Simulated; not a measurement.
# Be_B (0) in a 64-atom cell of BP (F-43m), part 2 of 3

One charge state (0) of a substitutional impurity in BP (F-43m), run in a cell of 64 host atoms with 1 B taken out and 1 Be put in.

Plane-wave PAW DFT, r2SCAN; relaxation and single points of a defect supercell.

So far: Starting point; Geometry, r2SCAN.

## 3. Levels and charges at this geometry

Level of this step: plane-wave PAW DFT, r2SCAN; single point of a neutral defect supercell on the structure relaxed with r2SCAN.

Defect states can disperse in a cell of this size, so the energy is taken again at a 2×2×2 shifted mesh, on the relaxed structure. This run also reports how far each state near the gap is spread, and the spin density at the nuclei.

The sampling is now a 2×2×2 shifted mesh.

q0_M1.point/input.yaml

```yaml
crystal:
  checkpoint: "../q0_M1.relax_smeared.run"
  host: checkpoint
basis:
  ecutwfc: 500
  xc_grid: 2
hamiltonian:
  xc: r2scan
kpoints:
  mp_grid: { grid: [2, 2, 2], shift: [0.5, 0.5, 0.5] }
magnetization:
  spin_polarized: true
  initial_magnetization: 1
  spin_locking: { lock_magnetization: hard }
scf:
  occupations: { method: fermi_dirac, width: 0.01 }
  max_iter: 100
output:
  forces: true
  eigenvalues: true
  charged_corrections:
    epsilon: 9.31
    static_epsilon: 9.42
    defect_position: [0.5, 0.5, 0.5]
  eigenstates: { localisation: true }
  populations: true
  efg: {}
  band_densities: [{ bands: [v1, v1] }, { bands: [c1, c1] }]
  write_density: true
  write_potential: true
  volumetric_format: npy
checkpoint:
  read: "../q0_M1.relax_smeared.run"
  write: "../q0_M1.point.run"
  compress: false
  write_wavefunctions: false
  write_every: 100000
```

Launch:

```sh
> dft run input.yaml --threads 4 --pin off --max-ram 9420MiB --backend cpu --events-out ev --progress --plain --runs-dir out
```

Numbers of over 12 decimals in the logs are rounded to 6 here.

Output:

```text
[...]
crystal.checkpoint: the structure is that of <dir>, a `relax` run, at its step 7: its result, under r2scan at a charge of 0 e; 64 atoms read, 0 with a starting moment; crystal.structure_sha256 for this input is
[...]
Crystal: 64 atoms, lattice volume = 746.904 Å³
Basis set: ecut = 500 eV, 18949 PW (Γ), exchange–correlation on 144×144×144 points (8 copies of the dense FFT grid, shifted against one another)
Bands: 192, of which v1, the nominal top of the filled ones, is band 128 counted from 1 (127 counted from 0)
Symmetry: 1 space group operations
[...]
k-points: 4 of 8 (time reversal used)
[...]
Stability of the state it starts from, as read at its close in the collinear treatment: not read, because the mixer in use, unlike msr1, does not test its closes by its own steps (another_mixer); its run was given moments
Starting moments: Σ|m| = 1 μB on 64 of 64 sites; this step starts from the density that it was given
[...]
SCF iter   1: F=—  HF=-29269.115294 eV  |F-HF|=—  |Δ(HF+E_count)|=         —  Δρ=1.95e-3 (↑1.71e-3 ↓1.95e-3)  dr2=1.07e-1  dr2_τ=1.50e-3  dr2_m=2.31e-3  M=1.000 μB ∫|m|=1.069 μB  β_m=1.20  ethr=4.24e-5  ⟨swp⟩=5.1  Hψ=11740  notcnv=0
[...]
spin=Collinear: Resta preconditioning applied to the charge; magnetization (m = ρ↑ − ρ↓) channel mixes plain (no charge-response kernel on spin).
SCF iter   2: F=—  HF=-29269.105906 eV  |F-HF|=—  |Δ(HF+E_count)|=   9.39e-3  Δρ=1.27e-3 (↑1.27e-3 ↓1.26e-3)  dr2=5.49e-2  dr2_τ=9.14e-5  dr2_m=3.07e-5  M=1.000 μB ∫|m|=1.044 μB  β_m=1.20  ethr=4.20e-5  ⟨swp⟩=2.1  Hψ=2049  notcnv=0  κ⁻¹=1.0e0(r=1)
[...]
SCF iter  11: F=-29269.094670 eV  HF=-29269.094670 eV  |F-HF|=3.04e-9  |Δ(HF+E_count)|=   1.84e-9  Δρ=4.89e-7 (↑4.40e-7 ↓4.89e-7)  dr2=5.25e-9  dr2_τ=3.57e-10  dr2_m=6.65e-11  M=1.000 μB ∫|m|=1.037 μB  ethr=4.83e-12  ⟨swp⟩=8.4  Hψ=7208  notcnv=0
SCF 1 converged in 11 iterations: F = -29269.094670 eV  dr2 = 5.25e-9
[...]
this state was not tested for a lower state beside it, because the mixer in use, unlike msr1, does not test its closes by its own steps (another_mixer; see scf.mixing.algorithm and scf.lower_state_search)
SCF converged after 11 iterations
Magnetization: 1.0000 μB (128.0000 up, 127.0000 down)
Absolute magnetization: 1.0376 μB (∫|ρ↑−ρ↓|, with the PAW one-centre terms)
[...]
Per-site moments (μB) at R_I (Å): [(0.00899876, 0.809603), (0.00716418, 0.808484), (0.00865286, 0.808225), [... 61 left out ...]
Free energy (F): -29269.094670 eV
[...]
Internal energy: -29269.088664 eV  (E = F + TS)
E sigma→0 (E₀):  -29269.091667 eV
Entropy (-TS):   -0.006007 eV (-0.094 meV/atom)
Fermi energy:    8.911574 (↑ 10.018180, ↓ 8.878294) eV
[...]
--- Forces (eV/Å), atoms counted from 1 ---
  atom   1  B      0.07084178     0.06988505     0.07005596
  atom   2  B      0.09337460     0.09092548     0.06684053
  [... 5 atoms left out ...]
  atom   8  P     -0.07779686    -0.07436522    -0.12419129
  [... 3 atoms left out ...]
  atom  12  B      0.10283058     0.13963136     0.05805988
  [... 14 atoms left out ...]
  atom  27  B      0.10443075     0.05680253     0.14202966
  [... 3 atoms left out ...]
  atom  31  P     -0.07734401    -0.12669593    -0.07627778
  [... 10 atoms left out ...]
  atom  42  B      0.02071981     0.08389452     0.08350319
  [... 1 atom left out ...]
  atom  44  B      0.08465928     0.02478231     0.08457646
  [... 1 atom left out ...]
  atom  46  P     -0.12235822    -0.12609957    -0.12437503
  [... 6 atoms left out ...]
  atom  53  P     -0.12309882    -0.07294752    -0.07603859
  [... 3 atoms left out ...]
  atom  57  Be     0.08454995     0.08195624     0.08446929
  [... 1 atom left out ...]
  atom  59  B      0.08511441     0.08485817     0.02159304
  [... 5 atoms left out ...]
  max |Σ_I F_I| component: 1.96e-3 eV/Å
--- PAW observables at the nuclei: V_zz in 10²¹ V/m², potentials from the cell's mean, atoms counted from 1 ---
  [... 14 lines on atoms farther from the defect left out ...]
  atom   8  P  V_zz =    -6.251125   η = 0.1564   by run symmetry: allowed
            electrostatic potential = -1495.973294 V   contact ρ = 15990.883133 e/Å³   contact ρ_s (e/Å³): all electrons +0.037920, valence +0.013545
  [... 6 lines on atoms farther from the defect left out ...]
  atom  12  B  V_zz =    -0.207122   η = 0.7515   by run symmetry: allowed
[...]
atom  27  B  V_zz =    -0.205769   η = 0.7567   by run symmetry: allowed
[...]
atom  31  P  V_zz =    -6.225353   η = 0.1588   by run symmetry: allowed
[...]
atom  42  B  V_zz =    -0.189192   η = 0.7764   by run symmetry: allowed
[...]
atom  44  B  V_zz =    -0.187102   η = 0.8020   by run symmetry: allowed
[...]
atom  46  P  V_zz =    -3.982641   η = 0.0036   by run symmetry: allowed
[...]
atom  53  P  V_zz =    -6.258983   η = 0.1554   by run symmetry: allowed
[...]
atom  57  Be V_zz =    +0.182146   η = 0.0183   by run symmetry: allowed
[...]
atom  59  B  V_zz =    -0.188961   η = 0.7838   by run symmetry: allowed
[...]
--- Band table (eV; the first three rows and the last of 8) ---
[...]
[... further k-points left out ...]
--- Löwdin populations: 64 sites ---
  site symbol       q [e]    m [muB]
     0      B      3.6828     0.0146
     1      B      3.6833     0.0118
  [... 5 atoms left out ...]
     7      P      4.7656     0.0314
  [... 3 atoms left out ...]
    11      B      3.6834     0.0149
  [... 14 atoms left out ...]
    26      B      3.6835     0.0150
  [... 3 atoms left out ...]
    30      P      4.7650     0.0322
  [... 10 atoms left out ...]
    41      B      3.6813     0.0193
  [... 1 atom left out ...]
    43      B      3.6812     0.0195
  [... 1 atom left out ...]
    45      P      4.7093     0.0965
  [... 6 atoms left out ...]
    52      P      4.7658     0.0311
  [... 3 atoms left out ...]
    56     Be      0.6075     0.0015
  [... 1 atom left out ...]
    58      B      3.6813     0.0193
  [... 5 atoms left out ...]
  spilling = 0.009666 (of n_electrons = 255.000000)
--- Band densities, each state counted as filled ---
  window                                       electrons  max residual (eV)  cut levels
  bands: [v1, v1]                    1.000000 + 1.000000             3.0e-4           1
  bands: [c1, c1]                    1.000000 + 1.000000             1.4e-4           2
```

Wall time 69 s (4 threads of Intel Xeon 6975P-C (Granite Rapids), shared host); peak memory 4.2 GiB.

Under r2SCAN at a 2×2×2 shifted mesh the largest force component on this structure is 0.15 eV/Å, so it isn't at rest in these settings.

States next to the filling edge at the first k-point, on the run's own zero (eigenstates.tsv). The participation number counts the atoms that a state is spread over, of 64; bands count from 0.

| spin | band | energy (eV) | occupation | participation | largest share on | share |
| --- | --- | --- | --- | --- | --- | --- |
| down | 121 | 7.733 | 1.00 | 46.9 | B1 | 0.06 |
| down | 122 | 7.974 | 1.00 | 18.1 | P8 | 0.17 |
| down | 123 | 7.994 | 1.00 | 55.2 | B17 | 0.03 |
| down | 124 | 8.213 | 1.00 | 45.0 | P53 | 0.05 |
| down | 125 | 8.303 | 1.00 | 40.6 | P46 | 0.08 |
| down | 126 | 8.860 | 0.86 | 44.5 | P53 | 0.06 |
| down | 127 | 9.043 | 0.00 | 43.1 | P46 | 0.08 |
| down | 128 | 11.121 | 0.00 | 61.0 | B3 | 0.02 |
| down | 129 | 11.146 | 0.00 | 60.9 | P29 | 0.02 |
| down | 130 | 11.204 | 0.00 | 60.2 | B1 | 0.03 |
| down | 131 | 11.633 | 0.00 | 62.6 | P61 | 0.02 |
| up | 122 | 7.922 | 1.00 | 18.7 | P8 | 0.17 |
| up | 123 | 7.961 | 1.00 | 55.2 | B17 | 0.02 |
| up | 124 | 8.175 | 1.00 | 44.3 | P53 | 0.05 |
| up | 125 | 8.221 | 1.00 | 41.8 | P46 | 0.08 |
| up | 126 | 8.826 | 1.00 | 46.7 | P53 | 0.05 |
| up | 127 | 8.945 | 1.00 | 49.2 | P46 | 0.06 |
| up | 128 | 11.104 | 0.00 | 61.0 | B3 | 0.02 |
| up | 129 | 11.133 | 0.00 | 60.9 | P29 | 0.02 |
| up | 130 | 11.189 | 0.00 | 60.3 | P64 | 0.03 |
| up | 131 | 11.612 | 0.00 | 62.6 | P61 | 0.02 |
| up | 132 | 11.643 | 0.00 | 63.0 | P62 | 0.02 |

Valence electrons by atom (Löwdin), nearest atoms first, with the excess over far atoms of the same element, which can also hold differences between inequivalent host sites (the log counts sites from 0):

| atom | distance from the centre (Å) | electrons | excess |
| --- | --- | --- | --- |
| Be57 | 0.02 | 0.608 | - |
| P31 | 2.04 | 4.765 | 0.528 |
| P8 | 2.04 | 4.766 | 0.529 |
| P53 | 2.05 | 4.766 | 0.529 |
| P46 | 2.05 | 4.709 | 0.473 |
| B42 | 3.22 | 3.681 | -0.006 |
| B59 | 3.22 | 3.681 | -0.006 |
| B44 | 3.22 | 3.681 | -0.006 |

The atoms' spheres hold 0.56 of the 1 μB, none over 0.04 μB.

Contact couplings A = (2/3) μ0 ge μB gN μN ρs / (2S h), for each element's most abundant magnetic isotope:

| atom | isotope | distance from the centre (Å) | contact spin density (e/Å³) | A (MHz) |
| --- | --- | --- | --- | --- |
| P46 | 31P | 2.05 | 0.167 | 44.8 |
| P31 | 31P | 2.04 | 0.0394 | 10.6 |
| P8 | 31P | 2.04 | 0.0379 | 10.2 |
| P53 | 31P | 2.05 | 0.0374 | 10.0 |
| P47 | 31P | 4.96 | 0.0291 | 7.8 |
| P48 | 31P | 4.96 | 0.0291 | 7.8 |
| P45 | 31P | 4.96 | 0.0290 | 7.8 |
| P23 | 31P | 3.75 | -0.0110 | -2.9 |
| P21 | 31P | 3.75 | -0.0110 | -2.9 |
| P24 | 31P | 3.75 | -0.0110 | -2.9 |

Spin density in the ac plane at fractional y = 0.500, through the centre, with atoms of B and Be within 0.45 Å of it.

Ten even steps from '0' (-0.03 × 1e-2 e/Å³) to '9' (1.60 × 1e-2 e/Å³), each cell a mean:
```
2210000000111000000000145
3100000000000000000000024
1000000000000000000121001
0000111111000000001353100
0001122221000000111674100
0000121210000000132352100
0000121210000000145210000
0000011100000110013210000
0000000001101343100100000
1110000001212697300000000
2210000012323897300000000
1100000012442453100000000
1000000002564221000000011
1000000002465321000000001
0000000000233321000000000
0000002210011111000111000
0000014630000000012221000
0001232531000000121121000
0001463110000000012221000
0001353100000000011211000
0000121000000000000110000
2320000000000010000000001
5631000000000111000000012
2531000000110110000000132
```
Columns run along a (9.1 Å), rows up along c (9.1 Å). Atoms in or near the plane, at fractional coordinates: B at (0.00, 0.00), B at (0.25, 0.25), B at (0.00, 0.50), B at (0.25, 0.75), B at (0.50, 0.00), B at (0.75, 0.25), Be at (0.50, 0.50), B at (0.75, 0.75).

Valence density in the ac plane at fractional y = 0.500, through the centre, with atoms of B and Be within 0.45 Å of it. It is the smooth field of the valence electrons, not physical close to the nuclei.

Ten even steps from '_' (0.05 e/Å³) to '@' (0.67 e/Å³), each cell a mean:
```
%%@@**--..______..--**@@%%@@%%++::________::==%%@@
%%%%**--::..__..::--++##%%%%##==::........::==##%%
========----------==============------------======
..::--==++******++==--::....::--==********++--::..
____::==##@@@@@@##==::______..::++%%@@@@%%++--..__
____..==%%@@++@@##--..________::++@@****@@**::____
____..==##@@##@@##--..________::++@@%%%%@@++::..__
__..::==**%%%%##**==::..__....--==##%%%%##++--....
::----============----::::::::--==============----
****++==::::....::--==------------::....::--==++**
@@@@**--..______..::====--------::..____..::==##@@
++@@**--..______..::--::__..--::..________::==%%%%
%%@@**--..______..::----..::----..________::==%%@@
%%##**--::..__..::--====----==--::..____..::==##%%
========----::::--------::----------::::----======
..::--==++****++==--::::....::--==++****++==--::..
____::==##@@@@@@**--..______..::++%%@@@@%%++--..__
____..==##@@++@@##--..________::++@@##**@@**::____
____..==##@@##@@##==..______..::++@@%%%%@@**--..__
__..::==**%%%%%%**==::..__....--++##%%%%##++--::..
::----==============----::------==============----
****++==::::..::::--++******++==--::....::--==++**
@@@@**--..______..--**@@@@@@%%==::..____..::==%%@@
++@@##--..______..--**@@++##%%==::________::==%%%%
```
Columns run along a (9.1 Å), rows up along c (9.1 Å). Atoms in or near the plane, at fractional coordinates: B at (0.00, 0.00), B at (0.25, 0.25), B at (0.00, 0.50), B at (0.25, 0.75), B at (0.50, 0.00), B at (0.75, 0.25), Be at (0.50, 0.50), B at (0.75, 0.75).

Electrostatic potential energy in the ac plane at fractional y = 0.500, through the centre, with atoms of B and Be within 0.45 Å of it. With pseudopotentials it is smooth inside the atoms' cores, unlike the true potential.

Ten even steps from '0' (-47 eV) to '9' (12 eV), each cell a mean:
```
0489999999840169999999971
6899999999986789999999987
9999999999999999999999999
9999988899999999998899999
9999852589999999973379999
9999710179999999950048999
9999730389999999961158999
9999976799999999986689999
9999999999999999999999999
8999999999998999999999998
3689999999975589999999984
0389999999841269999999960
0489999999852379999999971
6899999999987799999999987
9999999999999999999999999
9999988999999999998899999
9999853589999999974479999
9999710179999999950048999
9999720379999999961158999
9999876789999999986689999
9999999999999999999999999
8999999999998899999999998
3689999999863489999999984
0389999999830069999999960
```
Columns run along a (9.1 Å; values clipped at the 3rd and 97th percentile), rows up along c (9.1 Å). Atoms in or near the plane, at fractional coordinates: B at (0.00, 0.00), B at (0.25, 0.25), B at (0.00, 0.50), B at (0.25, 0.75), B at (0.50, 0.00), B at (0.75, 0.25), Be at (0.50, 0.50), B at (0.75, 0.75).

(Part 2 of 3 ends here.)

[Logs are printed without paths, hosts, clocks, repeated set-up lines and the standing remarks that a program may print on its own settings, such as how far it seeks lower states.]

[Hosts, paths, dates, database ids (printed as entryN), source tags and the programs' standing remarks are cut or masked in the printed files.]

[A defect's name tells the site on which it was built; relaxed atoms can leave that site.]

[For some hosts the program warned that the k-mesh of the response run may be too coarse for force constants and the static dielectric constant; such warnings are not shown here.]
